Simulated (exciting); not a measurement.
# Core excitons at the Pb L₃ edge of HfPbO3, part 2 of 2

How far do the exchange and direct terms reshape the Pb L₃ edge of HfPbO3?

exciting sodium; X-ray absorption, core-level Bethe-Salpeter equation, exchange and statically screened direct term, Tamm-Dancoff, all-electron LAPW+lo LDA.

So far. Step 3 (A richer basis for the empty states): Against the first ground state the total energy moves by -7 meV an atom and the gap by 0.00 eV.

**4. Screening, kernels and BSE for Pb atom 1**

The absorber has 12 O at 2.94 Å (cuboctahedral, site symmetry m-3m).

The input, input.xml:

```
<input>
  <title>HfPbO3</title>
  <structure speciespath="." autormt="false" epslat="1.0e-5">
    <crystal>
      <basevect>7.8527210046 0.0000000000 0.0000000000</basevect>
      <basevect>0.0000000000 7.8527210046 0.0000000000</basevect>
      <basevect>0.0000000000 0.0000000000 7.8527210046</basevect>
    </crystal>
    <species speciesfile="Pb.xml" rmt="2.300">
      <atom coord="0.0000000000 0.0000000000 0.0000000000"/>
    </species>
    <species speciesfile="Hf.xml" rmt="2.208">
      <atom coord="0.5000000000 0.5000000000 0.5000000000"/>
    </species>
    <species speciesfile="O.xml" rmt="1.601">
      <atom coord="0.5000000000 0.5000000000 0.0000000000"/>
      <atom coord="0.5000000000 0.0000000000 0.5000000000"/>
      <atom coord="0.0000000000 0.5000000000 0.5000000000"/>
    </species>
  </structure>
  <groundstate do="skip" xctype="LDA_PW" ngridk="4 4 4" rgkmax="7" gmaxvr="14" nempty="8" swidth="0.001" maxscl="100" epsengy="1e-5"/>
  <xs xstype="BSE" ngridk="3 3 3" ngridq="3 3 3" vkloff="0.097 0.273 0.493" rgkmax="7" nempty="35" gqmax="3" lmaxapwwf="5" lmaxemat="3" broad="0.10657" tevout="true">
    <energywindow intv="473.648 475.264" points="439"/>
    <screening screentype="full" nempty="57"/>
    <BSE xas="true" xasspecies="1" xasatom="1" xasedge="L3" bsetype="singlet" nstlxas="1 31"/>
    <qpointset>
      <qpoint>0 0 0</qpoint>
    </qpointset>
    <plan>
      <doonly task="xsgeneigvec"/>
      <doonly task="writepmatxs"/>
      <doonly task="scrgeneigvec"/>
      <doonly task="scrwritepmat"/>
      <doonly task="screen"/>
      <doonly task="scrcoulint"/>
    </plan>
  </xs>
</input>
```

The input, input.xml for the exchange start (cutoff and plan only):

```
  gqmax="2"
  <plan>
    <doonly task="exccoulint"/>
  </plan>
```

The input, input.xml for the last start (plan only):

```
  <plan>
    <doonly task="bse"/>
  </plan>
```

Command:

```console
OMP_NUM_THREADS=1 mpirun -n 2 exciting
OMP_NUM_THREADS=1 mpirun -n 2 exciting
OMP_NUM_THREADS=2 exciting
```

Numbers of over 12 decimals in the logs are rounded to 6 here.

Log:

```text
| EXCITING SODIUM started for task xsgeneigvec ( 301)                          =
One-shot GS runs for BSE calculations
One-shot GS runs for k+qmt/2 grids
Info(xsgeneigvec): Generating eigenvectors for Q-point      1
Info(xsgeneigvec): Generation of eigenvectors finished
| EXCITING SODIUM started for task writepmatxs ( 320)                          =
Info(writepmatxs): Momentum matrix elements finished
| EXCITING SODIUM started for task scrgeneigvec ( 401)                         =
One-shot GS runs for BSE calculations
One-shot GS runs for k+qmt/2 grids
Info(xsgeneigvec): Generating eigenvectors for Q-point      1
Using screening GS parameters.
Info(xsgeneigvec): Generation of eigenvectors finished
| EXCITING SODIUM started for task scrwritepmat ( 420)                         =
Info(writepmatxs): Momentum matrix elements finished
Info(scrwritepmat): Momentum matrix elements for screening finished
| EXCITING SODIUM started for task screen ( 430)                               =
Info(screenlauncher): Calculating screening for unshifted q-grid.
Info(screenlauncher): Number of q points:       4
Info(screenlauncher): lowest (partially)  unoccupied state:     30
Info(screenlauncher): highest (partially) occupied state  :     29
Info(screenlauncher): number of occupied states considered:   29
Info(screenlauncher): number of unoccupied states considered:   58
Info(screenlauncher): Starting loop over q-points
Info(screenlauncher): Screening for unshifted q-grid finished
Info(screenlauncher): Screening finished
| EXCITING SODIUM started for task scrcoulint ( 440)                           =
Info(scrcoulintlauncher): Setting up screened Coulomb interaction matrix W.
Info(scrcoulintlauncher): Using momentum transfer vectors from list :   1 to  1
Info(scrcoulintlauncher): Calculating screened Coulomb interaction matrix W
Info(scrcoulintlauncher): Momentum transfer list index: iqmt=  1
Info(scrcoulintlauncher): Momentum transfer: vqmtl=   0.000   0.000   0.000
Info(scrcoulintlauncher): Calculating RR block of W
Info(scrcoulint): Inspecting occupations...
Info(setranges_modxs): Number of non-reduced k-points:       27
Info(setranges_modxs): Number of states considered:       65
Info(setranges_modxs): Number of (partially) occupied states:       68
Info(setranges_modxs): Highest (partially) occupied states:       29
Info(setranges_modxs): Number of (partially) unoccupied states:       36
Info(setranges_modxs): Lowest (partially) unoccupied states:       30
Info(scrcoulint): Selecting transitions...
Info(select_transitions): Inspecting transitions in the  band interval:
  lowest occupied state:   7
  highest occupied state:  10
  lowest unoccupied state:  30
  highest unoccupied state:  60
  Opening gap with a scissor of:      0.000/H      0.000/eV
Info(select_transitions): Number of participating transitions:    3348
Info(scrcoulint): Size of file SCCLI will be about     0.086607 GB
Info(scrcoulint): Using q-grid
Info(scrcoulint): Number of reduced q-points:      4
Info(scrcoulint): Number of non-reduced q-points:     27
Info(scrcoulint): Calculating W(G1,G2,qr) fourier coefficients
Info(scrcoulint): Calculating W matrix elements
Info(scrcoulintlauncher): Screened coulomb interaction finished for iqmt=   1
| EXCITING SODIUM started for task exccoulint ( 441)                           =
Info(exccoulintlauncher): Setting up exchange interaction matrix V.
Info(exccoulintlauncher): Using momentum transfer vectors from list :   1 to  1
Info(exccoulintlauncher):Calculating exchange interaction matrix V
Info(exccoulintlauncher): Momentum transfer list index: iqmt=  1
Info(exccoulintlauncher): Momentum transfer: vqmtl=   0.000   0.000   0.000
Info(exccoulintlauncher): Calculating RR block of V
Info(exccoulint): Inspecting occupations...
Info(setranges_modxs): Number of non-reduced k-points:       27
Info(setranges_modxs): Number of states considered:       65
Info(setranges_modxs): Number of (partially) occupied states:       68
Info(setranges_modxs): Highest (partially) occupied states:       29
Info(setranges_modxs): Number of (partially) unoccupied states:       36
Info(setranges_modxs): Lowest (partially) unoccupied states:       30
Info(exccoulint): Selecting transitions...
Info(select_transitions): Inspecting transitions in the  band interval:
  lowest occupied state:   7
  highest occupied state:  10
  lowest unoccupied state:  30
  highest unoccupied state:  60
  Opening gap with a scissor of:      0.000/H      0.000/eV
Info(select_transitions): Number of participating transitions:    3348
Info(exccoulint): Size of file EXCLI will be about     0.086607 GB
Info(exccoulint): Generating plane wave matrix elements for momentum transfer iqmt=   1
  Timing (in seconds)	   :    1529.779
Info(exccoulint): Generating V matrix elements
Info(exccoulint): Zeroing Coulomb potential at G+qmt index:  1
Info(exccoulintlauncher): Exchange interaction finished for iqmt=   1
| EXCITING SODIUM started for task bse ( 445)                                  =
Info(bselauncher): Init time:    6.293389
Info(bselauncher): Setting up and diagonalizing BSE Hamiltonian.
Info(bselauncher): Using momentum transfer vectors from list :   1 to  1
Info(bselauncher): Distributing qmt-points over   1 processes.
Info(bselauncher): BSE type: singlet
Info(bselauncher): Momentum transfer list index: iqmt=  1
Info(bselauncher): Momentum transfer: vqmtl=   0.000   0.000   0.000
Info(bse): Inspecting occupations...
Info(setranges_modxs): Number of non-reduced k-points:       27
Info(setranges_modxs): Number of states considered:       65
Info(setranges_modxs): Number of (partially) occupied states:       68
Info(setranges_modxs): Highest (partially) occupied states:       29
Info(setranges_modxs): Number of (partially) unoccupied states:       36
Info(setranges_modxs): Lowest (partially) unoccupied states:       30
Info(select_transitions): Inspecting transitions in the  band interval:
  lowest occupied state:   7
  highest occupied state:  10
  lowest unoccupied state:  30
  highest unoccupied state:  60
  Opening gap with a scissor of:      0.000/H      0.000/eV
Info(select_transitions): Number of participating transitions:    3348
Info(bse): Selecting transitions...
Info(bse):bsegap (eV): 12900.824910
Info(bse): Assembling BSE matrix
  RR/RA blocks of global BSE-Hamiltonian:
  Size of the Hamiltonian:    3348
  Number of k-points:      27
  Distributing matrix to   1 processes
  Local matrix shape   3348 x  3348
Info(bse): max local RAM needed for BSE matrices ~     0.167029 GB
Info(setup_bse_block): Setting up RR part of hamiltonian
Info(setup_bse_block): Singlet spin state
Info(bse): Diagonalizing RR Hamiltonian (TDA)
Info(bse): Invoking Lapack routine ZHEEVR
      3348 eigen solutions found in the interval:
         i1=       1 i2=    3348
Info(bse): Writing excition energies and oscillator strengths to text file.
Info(makespectrum_dist): Making spectrum using formula for coupling with time reversed AR basis.
Info(makespectrum_dist): Using formalism for vanishing momentum transfer.
Info(writederived): Writing quantities derived from the macroscopic dielectric function.
Info(bselauncher): Spectrum finished for iqmt=  1
Info(bselauncher): All done for BSE type singlet
```

Run time: 44 min. Hardware: 2 MPI ranks of Intel Xeon at 2.50GHz (Skylake/Cascade Lake), shared host.

Wall time by task: xsgeneigvec 55 s, writepmatxs 72 s, scrgeneigvec 40 s, scrwritepmat 25 s, screen 4 min, scrcoulint 9.7 min, exccoulint 26 min, bse 1.7 min.

The Pb L₃ spectrum of Pb atom 1 (energy from the Kohn–Sham onset, core level to the lowest empty state found on the meshes used, 12900.60 eV; the ground-state mesh sets it, and the shifted mesh has its lowest transition 0.22 eV above it; Im ε scaled to the maximum of the singlet run; cut below the end of the band set):

| E (eV) | Im ε |
| --- | --- |
| -11.5 | 0.03 |
| -11.0 | 0.03 |
| -10.5 | 0.04 |
| -10.0 | 0.04 |
| -9.5 | 0.04 |
| -9.0 | 0.04 |
| -8.5 | 0.04 |
| -8.0 | 0.05 |
| -7.5 | 0.05 |
| -7.0 | 0.05 |
| -6.5 | 0.06 |
| -6.0 | 0.06 |
| -5.5 | 0.06 |
| -5.0 | 0.07 |
| -4.5 | 0.07 |
| -4.0 | 0.08 |
| -3.5 | 0.08 |
| -3.0 | 0.09 |
| -2.5 | 0.10 |
| -2.0 | 0.11 |
| -1.5 | 0.12 |
| -1.0 | 0.13 |
| -0.5 | 0.15 |
| 0.0 | 0.16 |
| 0.5 | 0.18 |
| 1.0 | 0.20 |
| 1.5 | 0.22 |
| 2.0 | 0.25 |
| 2.5 | 0.27 |
| 3.0 | 0.30 |
| 3.5 | 0.34 |
| 4.0 | 0.38 |
| 4.5 | 0.43 |
| 5.0 | 0.48 |
| 5.5 | 0.55 |
| 6.0 | 0.63 |
| 6.5 | 0.71 |
| 7.0 | 0.79 |
| 7.5 | 0.86 |
| 8.0 | 0.92 |
| 8.5 | 0.97 |
| 9.0 | 0.99 |
| 9.5 | 1.00 |
| 10.0 | 0.99 |
| 10.5 | 0.98 |
| 11.0 | 0.95 |
| 11.5 | 0.92 |
| 12.0 | 0.89 |
| 12.5 | 0.86 |
| 13.0 | 0.83 |
| 13.5 | 0.80 |
| 14.0 | 0.78 |
| 14.5 | 0.76 |
| 15.0 | 0.74 |
| 15.5 | 0.72 |
| 16.0 | 0.71 |
| 16.5 | 0.69 |
| 17.0 | 0.67 |
| 17.5 | 0.64 |
| 18.0 | 0.61 |
| 18.5 | 0.58 |
| 19.0 | 0.55 |
| 19.5 | 0.52 |
| 20.0 | 0.49 |
| 20.5 | 0.46 |
| 21.0 | 0.44 |

Maxima (height): 9.4 eV (1.00).

The Hamiltonian has 3348 rows. The lowest groups of eigenvalues and the brightest ones, on the scale above (the program counts from the shifted mesh's onset, 0.22 eV higher). Core spinors bring spin-forbidden partners, so dark means forbidden by spin or by symmetry, and the shifted mesh splits states that symmetry would keep together:

| energy (eV) | states within 10 meV | relative strength |
| --- | --- | --- |
| -0.761 | 4 | 3.3e-4 |
| -0.683 | 4 | dark |
| -0.662 | 4 | dark |
| 0.070 | 4 | 0.0012 |
| 0.364 | 4 | 0.0062 |
| 0.431 | 4 | 0.0078 |
| 5.918 | 4 | 0.091 |
| 7.024 | 4 | 1.00 |
| 7.402 | 8 | 0.64 |
| 7.704 | 8 | 0.69 |
| 8.297 | 4 | 0.49 |
| 8.995 | 4 | 0.40 |
| 9.067 | 4 | 0.45 |
| 9.120 | 8 | 0.40 |

**5. Independent particles**

input.xml, as its differences from that of step 4:

```diff
@@ -24,3 +24,3 @@
     <screening screentype="full" nempty="57"/>
-    <BSE xas="true" xasspecies="1" xasatom="1" xasedge="L3" bsetype="singlet" nstlxas="1 31"/>
+    <BSE xas="true" xasspecies="1" xasatom="1" xasedge="L3" bsetype="IP" nstlxas="1 31"/>
     <qpointset>
@@ -29,8 +29,3 @@
     <plan>
-      <doonly task="xsgeneigvec"/>
-      <doonly task="writepmatxs"/>
-      <doonly task="scrgeneigvec"/>
-      <doonly task="scrwritepmat"/>
-      <doonly task="screen"/>
-      <doonly task="scrcoulint"/>
+      <doonly task="bse"/>
     </plan>
```

Command:

```console
OMP_NUM_THREADS=2 exciting
```

Log:

```text
| EXCITING SODIUM started for task bse ( 445)                                  =
Info(bselauncher): Init time:    4.357736
Info(bselauncher): Setting up and diagonalizing BSE Hamiltonian.
Info(bselauncher): Using momentum transfer vectors from list :   1 to  1
Info(bselauncher): Distributing qmt-points over   1 processes.
Info(bselauncher): BSE type: IP
Info(bselauncher): Momentum transfer list index: iqmt=  1
Info(bselauncher): Momentum transfer: vqmtl=   0.000   0.000   0.000
Info(bse): Inspecting occupations...
Info(setranges_modxs): Number of non-reduced k-points:       27
[...]
highest unoccupied state:  60
  Opening gap with a scissor of:      0.000/H      0.000/eV
Info(select_transitions): Number of participating transitions:    3348
Info(bse): Selecting transitions...
Info(bse):bsegap (eV): 12900.824910
Info(bse): IP requested, nothing much to do
Info(bse): Writing excition energies and oscillator strengths to text file.
Info(makespectrum_dist): Making spectrum using formula for coupling with time reversed AR basis.
Info(makespectrum_dist): Using formalism for vanishing momentum transfer.
Info(writederived): Writing quantities derived from the macroscopic dielectric function.
Info(bselauncher): Spectrum finished for iqmt=  1
Info(bselauncher): All done for BSE type IP
```

Wall time 6 s (2 threads).

Maxima (height): 13.3 eV (0.89). Against the singlet run the r.m.s. difference is 31 %. Moving the earlier curve by +3.1 eV leaves 8 %. The highest maximum lies at 13.3 eV (0.89), against 9.4 eV (1.00).

**6. Exchange alone**

input.xml, as its differences from that of step 5:

```diff
@@ -24,3 +24,3 @@
     <screening screentype="full" nempty="57"/>
-    <BSE xas="true" xasspecies="1" xasatom="1" xasedge="L3" bsetype="IP" nstlxas="1 31"/>
+    <BSE xas="true" xasspecies="1" xasatom="1" xasedge="L3" bsetype="RPA" nstlxas="1 31"/>
     <qpointset>
```

Command:

```console
OMP_NUM_THREADS=2 exciting
```

Log:

```text
| EXCITING SODIUM started for task bse ( 445)                                  =
Info(bselauncher): Init time:    4.801861
Info(bselauncher): Setting up and diagonalizing BSE Hamiltonian.
Info(bselauncher): Using momentum transfer vectors from list :   1 to  1
Info(bselauncher): Distributing qmt-points over   1 processes.
Info(bselauncher): BSE type: RPA
Info(bselauncher): Momentum transfer list index: iqmt=  1
Info(bselauncher): Momentum transfer: vqmtl=   0.000   0.000   0.000
Info(bse): Inspecting occupations...
Info(setranges_modxs): Number of non-reduced k-points:       27
[...]
Info(setup_bse_block): Setting up RR part of hamiltonian
Info(setup_bse_block): Using RPA approximation
Info(bse): Diagonalizing RR Hamiltonian (TDA)
Info(bse): Invoking Lapack routine ZHEEVR
      3348 eigen solutions found in the interval:
         i1=       1 i2=    3348
Info(bse): Writing excition energies and oscillator strengths to text file.
Info(makespectrum_dist): Making spectrum using formula for coupling with time reversed AR basis.
Info(makespectrum_dist): Using formalism for vanishing momentum transfer.
Info(writederived): Writing quantities derived from the macroscopic dielectric function.
Info(bselauncher): Spectrum finished for iqmt=  1
Info(bselauncher): All done for BSE type RPA
```

The job ended after 86 s (2 threads).

Maxima (height): 13.3 eV (0.89). The spectrum is that of the independent-particle run within 1 %.

**7. The levels of theory side by side**

| level | curve passes 0.15 (eV) | highest maximum (eV) | its height |
| --- | --- | --- | --- |
| IP | 2.1 | 13.3 | 0.89 |
| RPA | 2.1 | 13.3 | 0.89 |
| singlet | -0.4 | 9.4 | 1.00 |

| E (eV) | IP | RPA | singlet |
| --- | --- | --- | --- |
| -11.0 | 0.03 | 0.03 | 0.03 |
| -10.0 | 0.03 | 0.03 | 0.04 |
| -9.0 | 0.03 | 0.03 | 0.04 |
| -8.0 | 0.03 | 0.03 | 0.05 |
| -7.0 | 0.04 | 0.04 | 0.05 |
| -6.0 | 0.04 | 0.04 | 0.06 |
| -5.0 | 0.05 | 0.05 | 0.07 |
| -4.0 | 0.05 | 0.05 | 0.08 |
| -3.0 | 0.06 | 0.06 | 0.09 |
| -2.0 | 0.07 | 0.07 | 0.11 |
| -1.0 | 0.09 | 0.09 | 0.13 |
| 0.0 | 0.10 | 0.10 | 0.16 |
| 1.0 | 0.12 | 0.12 | 0.20 |
| 2.0 | 0.15 | 0.15 | 0.25 |
| 3.0 | 0.18 | 0.18 | 0.30 |
| 4.0 | 0.21 | 0.21 | 0.38 |
| 5.0 | 0.25 | 0.25 | 0.48 |
| 6.0 | 0.32 | 0.32 | 0.63 |
| 7.0 | 0.41 | 0.41 | 0.79 |
| 8.0 | 0.53 | 0.53 | 0.92 |
| 9.0 | 0.65 | 0.65 | 0.99 |
| 10.0 | 0.76 | 0.76 | 0.99 |
| 11.0 | 0.83 | 0.83 | 0.95 |
| 12.0 | 0.87 | 0.87 | 0.89 |
| 13.0 | 0.88 | 0.88 | 0.83 |
| 14.0 | 0.88 | 0.88 | 0.78 |
| 15.0 | 0.87 | 0.87 | 0.74 |
| 16.0 | 0.85 | 0.85 | 0.71 |
| 17.0 | 0.84 | 0.84 | 0.67 |
| 18.0 | 0.81 | 0.81 | 0.61 |
| 19.0 | 0.77 | 0.77 | 0.55 |
| 20.0 | 0.71 | 0.71 | 0.49 |
| 21.0 | 0.64 | 0.64 | 0.44 |

**8. Summary of results**

```json
{
  "absorber and edge": "Pb L₃, atom 1",
  "surroundings": "12 O at 2.94 Å (cuboctahedral, site symmetry m-3m)",
  "first bright state": "5.92 eV from the Kohn–Sham onset, on this mesh",
  "highest maximum": "9.4 eV",
  "cost of the BSE run": "44 min on 2 MPI ranks of Intel Xeon at 2.50GHz (Skylake/Cascade Lake), shared host; the last task ran on as many threads"
}
```

**Reading.** Is a core exciton bound? No bright one: the first bright state (over 5 % of the brightest) lies at 5.92 eV from the Kohn–Sham onset and at 5.70 eV from the lowest bare transition of its own mesh; weaker or dark states reach down to -0.76 eV. Exchange alone changes the independent-particle spectrum by 0.0 % r.m.s. With 27 k points the binding energies are rough, and fine structure above the first lines is partly noise of the mesh. The kernel cutoff is low for a compact core orbital, so the effect of exchange is a lower bound. The zero comes from the unshifted 4×4×4 ground-state mesh; it is exact only where the band minimum lies on that mesh. The conduction states carry no spin here, so the exchange coupling to the spinor core hole is only partly held. This core level is treated alone, with no coupling to its spin–orbit partner. The Kohn–Sham onset, 12901 eV, is no photon energy (tabulated edge of the element: 13035 eV): the scale needs a rigid shift. Bands and screening come from semilocal DFT, whose small gap overscreens. Vibrations and energy-dependent lifetimes are left out. The structure is a Materials Project entry, computed there, and may be a hypothetical form.

[Banner, clock and machine lines of the logs are left out without a mark of their own.]

[Logs are printed without paths, hosts, clocks, repeated set-up lines and the standing remarks that a program may print on its own settings, such as how far it seeks lower states.]

[Hosts, paths, dates, database ids (printed as entryN), source tags and the programs' standing remarks are cut or masked in the printed files.]
